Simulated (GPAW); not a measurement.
Planning a run of GPAW 26.7.0 on WS2 (Tungstenite). The input:

```python
import json
import numpy as np
from gpaw.mpi import world
from gpaw.response.g0w0 import G0W0

gw = G0W0('full.gpw',
    filename='gw',
    kpts=[0, 2, 12],
    bands=(11, 15),
    ecut=130.0,
    integrate_gamma='WS',
    ppa=True,
    ecut_extrapolation=True)
gw.calculate()
res = {mode: {k: v for k, v in r.items() if k != 'sigma_eskwn'}
       for mode, r in gw.all_results.items()}

if world.rank == 0:
    with open('result.json', 'w') as f:
        json.dump(res, f, default=lambda x: x.tolist())
```

```sh
mpirun -n 4 gpaw python run.py
```

The stored states that it reads are on a 4×4×4 mesh. Symmetry: R3m, No. 160, trigonal system. Conventional cell: a = 3.158 Å, b = 3.158 Å, c = 18.490 Å, α = 90.00°, β = 90.00°, γ = 120.00°. Nearest to W lie 6 S at 2.39 to 2.42 Å. S has 3 W at 2.39 Å nearest. Nearest to S lie 3 W at 2.42 Å. Farther neighbours and most contacts between anions are not listed.

Estimate wall time and host memory on 4 MPI ranks of Arm Neoverse V2, shared host.

It took 3.5 min; on shared hardware allow 1.7 min to 6.9 min. Peak host memory was 1.8 GiB.

The screening grows as filled bands × empty bands × pairs of k points, times the square of the screening basis for the matrix.

[Paths, hosts, dates, memory and timing lines, banners, echoed tables and standing remarks are left out of the program output.]

[Logs are printed without paths, hosts, clocks, repeated set-up lines and the standing remarks that a program may print on its own settings, such as how far it seeks lower states.]

[Runs of the session that timed out or met a known fault of the program may be left out.]

[Hosts, paths, dates, database ids (printed as entryN), source tags and the programs' standing remarks are cut or masked in the printed files.]
